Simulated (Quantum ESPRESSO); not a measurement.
**CaCo2As2: the choice of functional**

Two starts of CaCo2As2 are run at each rung of the functional.

Calculated with Quantum ESPRESSO 7.5; LDA; plane waves with GBRV 1.5 LDA potentials, no spin-orbit coupling (settings of the first rung).

### 1. The structure

The structure is tetragonal, space group I4/mmm (No. 139). Conventional cell: a = 4.009 Å, b = 4.009 Å, c = 10.094 Å, α = 90.00°, β = 90.00°, γ = 90.00°. Nearest to Ca lie 10 As at 3.15 to 3.67 Å and 8 Co at 3.22 Å. Nearest to Co lie 4 As at 2.31 Å and 4 Co at 2.83 Å and 4 Ca at 3.22 Å. Nearest to As lie 4 Co at 2.31 Å and 5 As at 2.76 to 3.64 Å and 5 Ca at 3.15 to 3.67 Å. Farther neighbours are not listed.

As a file:

```cif
data_structure
_symmetry_space_group_name_H-M 'I4/mmm'
_symmetry_Int_Tables_number 139
_cell_length_a 4.0087
_cell_length_b 4.0087
_cell_length_c 10.0940
_cell_angle_alpha 90.000
_cell_angle_beta 90.000
_cell_angle_gamma 90.000
_cell_volume 162.21
loop_
_atom_site_label
_atom_site_type_symbol
_atom_site_symmetry_multiplicity
_atom_site_Wyckoff_symbol
_atom_site_fract_x
_atom_site_fract_y
_atom_site_fract_z
_atom_site_occupancy
Ca1 Ca 2 a 0.00000 0.00000 0.00000 1
Co1 Co 4 d 0.00000 0.50000 0.25000 1
As1 As 4 e 0.00000 0.00000 0.36348 1
```

The cell comes from Materials Project 2023-11-01, a database of computed structures, and need not be the stable phase.

### 2. Rung 1, start ferro ++

pw.in reads:

```
&CONTROL
  calculation = 'scf'
  prefix = 'pwscf'
  outdir = './tmp'
  pseudo_dir = './pseudo'
  disk_io = 'nowf'
/
&SYSTEM
  ibrav = 0
  celldm(1) = 8
  nat = 5
  ntyp = 3
  ecutwfc = 40
  ecutrho = 280
  nbnd = 39
  occupations = 'smearing'
  smearing = 'fd'
  degauss = 0.00734986
  nspin = 2
  starting_magnetization(1) = 0
  starting_magnetization(2) = 0.1176
  starting_magnetization(3) = 0
/
&ELECTRONS
  conv_thr = 1d-08
  electron_maxstep = 150
  mixing_beta = 0.3
/
ATOMIC_SPECIES
Ca     40.0780 ca_lda_v1.uspp.F.UPF
Co     58.9332 co_lda_v1.2.uspp.F.UPF
As     74.9216 as_lda_v1.uspp.F.UPF
CELL_PARAMETERS alat
  -0.4734617648169    0.4734617648169    1.1921829531093
   0.4734617648169   -0.4734617648169    1.1921829531093
   0.4734617648169    0.4734617648169   -1.1921829531093
ATOMIC_POSITIONS crystal
Ca      0.0000000000    0.0000000000    0.0000000000
Co      0.7500000000    0.2500000000    0.5000000000
Co      0.2500000000    0.7500000000    0.5000000000
As      0.3634838400    0.3634838400    0.0000000000
As      0.6365161600    0.6365161600    0.0000000000
K_POINTS automatic
10 10 10 0 0 0
```

Launch:

```bash
$ OMP_NUM_THREADS=1 mpirun -n 4 pw.x -nk 4 -in pw.in > pw.out
```

The program printed:

```text
Program PWSCF v.7.5 starts

     Message from routine setup:
     using ibrav=0 with symmetry is DISCOURAGED, use correct ibrav instead

     K-points division:     npool     =       4
     Subspace diagonalization in iterative solution of the eigenvalue problem:

     bravais-lattice index     =            0
     lattice parameter (alat)  =       8.0000  a.u.
     unit-cell volume          =     547.3217 (a.u.)^3
     number of atoms/cell      =            5
     number of atomic types    =            3
     number of electrons       =        54.00
     number of Kohn-Sham states=           39
     kinetic-energy cutoff     =      40.0000  Ry
     charge density cutoff     =     280.0000  Ry
     scf convergence threshold =      1.0E-08
     mixing beta               =       0.3000
     number of iterations used =            8  plain     mixing
     Exchange-correlation= SLA  PZ   NOGX NOGC
                           (   1   1   0   0   0   0   0)

     celldm(1)=   8.000000  celldm(2)=   0.000000  celldm(3)=   0.000000
     celldm(4)=   0.000000  celldm(5)=   0.000000  celldm(6)=   0.000000

     crystal axes: (cart. coord. in units of alat)
               a(1) = (  -0.473462   0.473462   1.192183 )
               a(2) = (   0.473462  -0.473462   1.192183 )
               a(3) = (   0.473462   0.473462  -1.192183 )

     reciprocal axes: (cart. coord. in units 2 pi/alat)
               b(1) = (  0.000000  1.056051  0.419399 )
               b(2) = (  1.056051  0.000000  0.419399 )
               b(3) = (  1.056051  1.056051  0.000000 )

     PseudoPot. # 1 for Ca read from file:
     ca_lda_v1.uspp.F.UPF
     Pseudo is Ultrasoft + core correction, Zval = 10.0

     PseudoPot. # 2 for Co read from file:
     co_lda_v1.2.uspp.F.UPF
     Pseudo is Ultrasoft + core correction, Zval = 17.0

     PseudoPot. # 3 for As read from file:
     as_lda_v1.uspp.F.UPF
     Pseudo is Ultrasoft + core correction, Zval =  5.0

     atomic species   valence    mass     pseudopotential
     Ca               10.00    40.07800     Ca( 1.00)
     Co               17.00    58.93320     Co( 1.00)
     As                5.00    74.92160     As( 1.00)

     Starting magnetic structure
     atomic species   magnetization
     Ca              0.000
     Co              0.118
     As              0.000

     16 Sym. Ops., with inversion, found

   Cartesian axes

     site n.     atom                  positions (alat units)
         1        Ca     tau(   1) = (   0.0000000   0.0000000   0.0000000  )
         2        Co     tau(   2) = (  -0.0000000   0.4734618   0.5960915  )
         3        Co     tau(   3) = (   0.4734618  -0.0000000   0.5960915  )
         4        As     tau(   4) = (  -0.0000000  -0.0000000   0.8666785  )
         5        As     tau(   5) = (  -0.0000000  -0.0000000   1.5176874  )

     number of k points=   102  Fermi-Dirac smearing, width (Ry)=  0.0073

     Number of k-points >= 100: set verbosity='high' to print them.

     Dense  grid:    43251 G-vectors     FFT dimensions: (  60,  60,  60)

     Smooth grid:    18675 G-vectors     FFT dimensions: (  45,  45,  45)

     Check: negative core charge=   -0.000014
     Generating pointlists ...
     new r_m :   0.3071 (alat units)  2.4569 (a.u.) for type    1
     new r_m :   0.2249 (alat units)  1.7996 (a.u.) for type    2
     new r_m :   0.2249 (alat units)  1.7996 (a.u.) for type    3

     Initial potential from superposition of free atoms

     starting charge      51.9948, renormalised to      54.0000
     Starting wfcs are   44 randomized atomic wfcs

     Self-consistent Calculation

     iteration #  1     ecut=    40.00 Ry     beta= 0.30
     Davidson diagonalization with overlap
     ethr =  1.00E-02,  avg # of iterations =  3.8

     total energy              =    -743.90334013 Ry
     estimated scf accuracy    <      20.06612221 Ry

     total magnetization       =     2.19 Bohr mag/cell
     absolute magnetization    =     2.68 Bohr mag/cell

     iteration #  2     ecut=    40.00 Ry     beta= 0.30
     Davidson diagonalization with overlap
     ethr =  1.00E-02,  avg # of iterations =  3.0

     total energy              =    -750.35096683 Ry
     estimated scf accuracy    <      26.80276309 Ry

     total magnetization       =     0.15 Bohr mag/cell
     absolute magnetization    =     0.25 Bohr mag/cell

     [... further iterations left out ...]

     iteration # 17     ecut=    40.00 Ry     beta= 0.30
     Davidson diagonalization with overlap
     ethr =  5.84E-11,  avg # of iterations =  3.3

     total energy              =    -751.44700938 Ry
     estimated scf accuracy    <       0.00000009 Ry

     total magnetization       =     1.13 Bohr mag/cell
     absolute magnetization    =     1.22 Bohr mag/cell

     iteration # 18     ecut=    40.00 Ry     beta= 0.30
     Davidson diagonalization with overlap
     ethr =  5.84E-11,  avg # of iterations =  1.8

     Magnetic moment per site  (integrated on atomic sphere of radius R)
     atom   1 (R=0.307)  charge=  8.5833  magn=  0.0081
     atom   2 (R=0.225)  charge= 15.2995  magn=  0.5521
     atom   3 (R=0.225)  charge= 15.2995  magn=  0.5521
     atom   4 (R=0.225)  charge=  2.4029  magn=  0.0023
     atom   5 (R=0.225)  charge=  2.4029  magn=  0.0023

     End of self-consistent calculation

     Number of k-points >= 100: set verbosity='high' to print the bands.

     the Fermi energy is    11.8521 ev

!    total energy              =    -751.44700938 Ry
     estimated scf accuracy    <          7.6E-09 Ry
     smearing contrib. (-TS)   =      -0.00876511 Ry
     internal energy E=F+TS    =    -751.43824428 Ry

     The total energy is F=E-TS. E is the sum of the following terms:
     one-electron contribution =    -528.71092258 Ry
     hartree contribution      =     288.58112030 Ry
     xc contribution           =    -138.88567767 Ry
     ewald contribution        =    -372.42276433 Ry

     total magnetization       =     1.13 Bohr mag/cell
     absolute magnetization    =     1.22 Bohr mag/cell

     convergence has been achieved in  18 iterations

=------------------------------------------------------------------------------=
   JOB DONE.
=------------------------------------------------------------------------------=
```

Run time: 5.1 min. Hardware: 4 MPI ranks of Intel Xeon Platinum 8375C at 2.90GHz (Ice Lake), shared host; peak memory 0.78 GiB.

Spin moment in the atom's sphere by atom:

```tsv
atom	spin moment in the atom's sphere (μB)
Ca1	0.008
Co2	0.552
Co3	0.552
As4	0.002
As5	0.002
```

This step gave:

- magnetization: 1.134 μB
- final state: ferromagnetic

### 3. Rung 1, start antiferro +-

Changes to pw.in since step 2:

```diff
@@ -11,6 +11,6 @@
   nat = 5
-  ntyp = 3
+  ntyp = 4
   ecutwfc = 40
   ecutrho = 280
-  nbnd = 39
+  nbnd = 37
   occupations = 'smearing'
@@ -21,3 +21,4 @@
   starting_magnetization(2) = 0.1176
-  starting_magnetization(3) = 0
+  starting_magnetization(3) = -0.1176
+  starting_magnetization(4) = 0
 /
@@ -30,3 +31,4 @@
 Ca     40.0780 ca_lda_v1.uspp.F.UPF
-Co     58.9332 co_lda_v1.2.uspp.F.UPF
+Co1    58.9332 co_lda_v1.2.uspp.F.UPF
+Co2    58.9332 co_lda_v1.2.uspp.F.UPF
 As     74.9216 as_lda_v1.uspp.F.UPF
@@ -38,4 +40,4 @@
 Ca      0.0000000000    0.0000000000    0.0000000000
-Co      0.7500000000    0.2500000000    0.5000000000
-Co      0.2500000000    0.7500000000    0.5000000000
+Co1     0.7500000000    0.2500000000    0.5000000000
+Co2     0.2500000000    0.7500000000    0.5000000000
 As      0.3634838400    0.3634838400    0.0000000000
```

The program printed:

```text
     [... lines left out ...]
Program PWSCF v.7.5 starts
     [... lines left out ...]
     number of atoms/cell      =            5
     [... lines left out ...]
     number of electrons       =        54.00
     number of Kohn-Sham states=           37
     kinetic-energy cutoff     =      40.0000  Ry
     charge density cutoff     =     280.0000  Ry
     scf convergence threshold =      1.0E-08
     [... lines left out ...]
      8 Sym. Ops. (no inversion) found
     [... lines left out ...]
     number of k points=   102  Fermi-Dirac smearing, width (Ry)=  0.0073
     [... lines left out ...]
     iteration # 25     ecut=    40.00 Ry     beta= 0.30
     [... lines left out ...]
     Magnetic moment per site  (integrated on atomic sphere of radius R)
     atom   1 (R=0.307)  charge=  8.5818  magn= -0.0000
     atom   2 (R=0.225)  charge= 15.3033  magn=  0.0004
     atom   3 (R=0.225)  charge= 15.3033  magn= -0.0005
     atom   4 (R=0.225)  charge=  2.4013  magn=  0.0000
     atom   5 (R=0.225)  charge=  2.4013  magn=  0.0000
     [... lines left out ...]
     the Fermi energy is    11.8598 ev
!    total energy              =    -751.44557751 Ry
     estimated scf accuracy    <          8.5E-09 Ry
     smearing contrib. (-TS)   =      -0.01265903 Ry
     [... lines left out ...]
     total magnetization       =    -0.00 Bohr mag/cell
     absolute magnetization    =     0.00 Bohr mag/cell
     convergence has been achieved in  25 iterations
```

It took 4.3 min on 4 MPI ranks; peak memory 0.78 GiB.

Spin moment in the atom's sphere by atom:

```tsv
atom	spin moment in the atom's sphere (μB)
Ca1	0.0000
Co2	0.0004
Co3	-0.0005
As4	0.0000
As5	0.0000
```

Read from the output:

```
magnetization : 0 μB
final state   : non-magnetic
```

### 4. Rung 2, start ferro ++

pw.in reads:

```
&CONTROL
  calculation = 'scf'
  prefix = 'pwscf'
  outdir = './tmp'
  pseudo_dir = './pseudo'
  disk_io = 'nowf'
/
&SYSTEM
  ibrav = 0
  celldm(1) = 8
  nat = 5
  ntyp = 3
  ecutwfc = 40
  ecutrho = 280
  nbnd = 39
  occupations = 'smearing'
  smearing = 'fd'
  degauss = 0.00734986
  nspin = 2
  starting_magnetization(1) = 0
  starting_magnetization(2) = 0.1176
  starting_magnetization(3) = 0
/
&ELECTRONS
  conv_thr = 1d-08
  electron_maxstep = 150
  mixing_beta = 0.3
/
ATOMIC_SPECIES
Ca     40.0780 ca_pbesol_v1.uspp.F.UPF
Co     58.9332 co_pbesol_v1.2.uspp.F.UPF
As     74.9216 as_pbesol_v1.uspp.F.UPF
CELL_PARAMETERS alat
  -0.4734617648169    0.4734617648169    1.1921829531093
   0.4734617648169   -0.4734617648169    1.1921829531093
   0.4734617648169    0.4734617648169   -1.1921829531093
ATOMIC_POSITIONS crystal
Ca      0.0000000000    0.0000000000    0.0000000000
Co      0.7500000000    0.2500000000    0.5000000000
Co      0.2500000000    0.7500000000    0.5000000000
As      0.3634838400    0.3634838400    0.0000000000
As      0.6365161600    0.6365161600    0.0000000000
K_POINTS automatic
10 10 10 0 0 0
```

The program printed:

```text
     [... lines left out ...]
Program PWSCF v.7.5 starts
     [... lines left out ...]
     number of atoms/cell      =            5
     [... lines left out ...]
     number of electrons       =        54.00
     number of Kohn-Sham states=           39
     kinetic-energy cutoff     =      40.0000  Ry
     charge density cutoff     =     280.0000  Ry
     scf convergence threshold =      1.0E-08
     [... lines left out ...]
     16 Sym. Ops., with inversion, found
     [... lines left out ...]
     number of k points=   102  Fermi-Dirac smearing, width (Ry)=  0.0073
     [... lines left out ...]
     iteration # 18     ecut=    40.00 Ry     beta= 0.30
     [... lines left out ...]
     Magnetic moment per site  (integrated on atomic sphere of radius R)
     atom   1 (R=0.307)  charge=  8.5750  magn=  0.0077
     atom   2 (R=0.225)  charge= 15.2841  magn=  0.6459
     atom   3 (R=0.225)  charge= 15.2841  magn=  0.6459
     atom   4 (R=0.225)  charge=  2.3848  magn=  0.0016
     atom   5 (R=0.225)  charge=  2.3848  magn=  0.0016
     [... lines left out ...]
     the Fermi energy is    12.0497 ev
!    total energy              =    -751.58148093 Ry
     estimated scf accuracy    <          4.5E-09 Ry
     smearing contrib. (-TS)   =      -0.00746714 Ry
     [... lines left out ...]
     total magnetization       =     1.31 Bohr mag/cell
     absolute magnetization    =     1.44 Bohr mag/cell
     convergence has been achieved in  18 iterations
```

Wall time 3 min (4 MPI ranks); peak memory 0.83 GiB; 12 min of CPU time.

Read from the output:

```
magnetization  : 1.307 μB
final state    : ferromagnetic
largest moment : 0.6459 μB
```

### 5. Rung 2, start antiferro +-

Changes to pw.in since step 4:

```diff
@@ -11,6 +11,6 @@
   nat = 5
-  ntyp = 3
+  ntyp = 4
   ecutwfc = 40
   ecutrho = 280
-  nbnd = 39
+  nbnd = 37
   occupations = 'smearing'
@@ -21,3 +21,4 @@
   starting_magnetization(2) = 0.1176
-  starting_magnetization(3) = 0
+  starting_magnetization(3) = -0.1176
+  starting_magnetization(4) = 0
 /
@@ -30,3 +31,4 @@
 Ca     40.0780 ca_pbesol_v1.uspp.F.UPF
-Co     58.9332 co_pbesol_v1.2.uspp.F.UPF
+Co1    58.9332 co_pbesol_v1.2.uspp.F.UPF
+Co2    58.9332 co_pbesol_v1.2.uspp.F.UPF
 As     74.9216 as_pbesol_v1.uspp.F.UPF
@@ -38,4 +40,4 @@
 Ca      0.0000000000    0.0000000000    0.0000000000
-Co      0.7500000000    0.2500000000    0.5000000000
-Co      0.2500000000    0.7500000000    0.5000000000
+Co1     0.7500000000    0.2500000000    0.5000000000
+Co2     0.2500000000    0.7500000000    0.5000000000
 As      0.3634838400    0.3634838400    0.0000000000
```

The program printed:

```text
     [... lines left out ...]
Program PWSCF v.7.5 starts
     [... lines left out ...]
     number of atoms/cell      =            5
     [... lines left out ...]
     number of electrons       =        54.00
     number of Kohn-Sham states=           37
     kinetic-energy cutoff     =      40.0000  Ry
     charge density cutoff     =     280.0000  Ry
     scf convergence threshold =      1.0E-08
     [... lines left out ...]
      8 Sym. Ops. (no inversion) found
     [... lines left out ...]
     number of k points=   102  Fermi-Dirac smearing, width (Ry)=  0.0073
     [... lines left out ...]
     iteration # 23     ecut=    40.00 Ry     beta= 0.30
     [... lines left out ...]
     Magnetic moment per site  (integrated on atomic sphere of radius R)
     atom   1 (R=0.307)  charge=  8.5729  magn= -0.0000
     atom   2 (R=0.225)  charge= 15.2897  magn= -0.0008
     atom   3 (R=0.225)  charge= 15.2897  magn=  0.0005
     atom   4 (R=0.225)  charge=  2.3825  magn= -0.0000
     atom   5 (R=0.225)  charge=  2.3825  magn= -0.0000
     [... lines left out ...]
     the Fermi energy is    12.0667 ev
!    total energy              =    -751.57823228 Ry
     estimated scf accuracy    <          1.0E-08 Ry
     smearing contrib. (-TS)   =      -0.01261514 Ry
     [... lines left out ...]
     total magnetization       =    -0.00 Bohr mag/cell
     absolute magnetization    =     0.00 Bohr mag/cell
     convergence has been achieved in  23 iterations
```

Elapsed: 3.7 min, on 4 MPI ranks; peak memory 0.83 GiB; 15 min of CPU time.

This step gave:

- magnetization: 0 μB
- final state: non-magnetic
- largest moment: 0 μB

### 6. Rung 3, start ferro ++

pw.in reads:

```
&CONTROL
  calculation = 'scf'
  prefix = 'pwscf'
  outdir = './tmp'
  pseudo_dir = './pseudo'
  disk_io = 'nowf'
/
&SYSTEM
  ibrav = 0
  celldm(1) = 8
  nat = 5
  ntyp = 3
  ecutwfc = 40
  ecutrho = 280
  nbnd = 39
  occupations = 'smearing'
  smearing = 'fd'
  degauss = 0.00734986
  nspin = 2
  starting_magnetization(1) = 0
  starting_magnetization(2) = 0.1176
  starting_magnetization(3) = 0
/
&ELECTRONS
  conv_thr = 1d-08
  electron_maxstep = 150
  mixing_beta = 0.3
/
ATOMIC_SPECIES
Ca     40.0780 ca_pbe_v1.uspp.F.UPF
Co     58.9332 co_pbe_v1.2.uspp.F.UPF
As     74.9216 as_pbe_v1.uspp.F.UPF
CELL_PARAMETERS alat
  -0.4734617648169    0.4734617648169    1.1921829531093
   0.4734617648169   -0.4734617648169    1.1921829531093
   0.4734617648169    0.4734617648169   -1.1921829531093
ATOMIC_POSITIONS crystal
Ca      0.0000000000    0.0000000000    0.0000000000
Co      0.7500000000    0.2500000000    0.5000000000
Co      0.2500000000    0.7500000000    0.5000000000
As      0.3634838400    0.3634838400    0.0000000000
As      0.6365161600    0.6365161600    0.0000000000
K_POINTS automatic
10 10 10 0 0 0
```

The program printed:

```text
     [... lines left out ...]
Program PWSCF v.7.5 starts
     [... lines left out ...]
     number of atoms/cell      =            5
     [... lines left out ...]
     number of electrons       =        54.00
     number of Kohn-Sham states=           39
     kinetic-energy cutoff     =      40.0000  Ry
     charge density cutoff     =     280.0000  Ry
     scf convergence threshold =      1.0E-08
     [... lines left out ...]
     16 Sym. Ops., with inversion, found
     [... lines left out ...]
     number of k points=   102  Fermi-Dirac smearing, width (Ry)=  0.0073
     [... lines left out ...]
     iteration # 18     ecut=    40.00 Ry     beta= 0.30
     [... lines left out ...]
     Magnetic moment per site  (integrated on atomic sphere of radius R)
     atom   1 (R=0.307)  charge=  8.5736  magn=  0.0079
     atom   2 (R=0.225)  charge= 15.2868  magn=  0.6633
     atom   3 (R=0.225)  charge= 15.2868  magn=  0.6633
     atom   4 (R=0.225)  charge=  2.3867  magn=  0.0020
     atom   5 (R=0.225)  charge=  2.3867  magn=  0.0020
     [... lines left out ...]
     the Fermi energy is    12.2088 ev
!    total energy              =    -752.65499654 Ry
     estimated scf accuracy    <          5.2E-09 Ry
     smearing contrib. (-TS)   =      -0.00714228 Ry
     [... lines left out ...]
     total magnetization       =     1.34 Bohr mag/cell
     absolute magnetization    =     1.48 Bohr mag/cell
     convergence has been achieved in  18 iterations
```

Elapsed: 3 min, on 4 MPI ranks; peak memory 0.83 GiB; 12 min of CPU time.

This step gave:

```
magnetization  : 1.337 μB
final state    : ferromagnetic
largest moment : 0.6633 μB
```

[end of part 1 of 3]

[Logs and program files are shortened in this print: banners, set-up blocks, solver, clock and traceback lines can be left out without a mark of their own.]

[Logs are printed without paths, hosts, clocks, repeated set-up lines and the standing remarks that a program may print on its own settings, such as how far it seeks lower states.]

[Hosts, paths, dates, database ids (printed as entryN), source tags and the programs' standing remarks are cut or masked in the printed files.]

[Where a cell is said to come from a database of computed structures, the database is the Materials Project.]
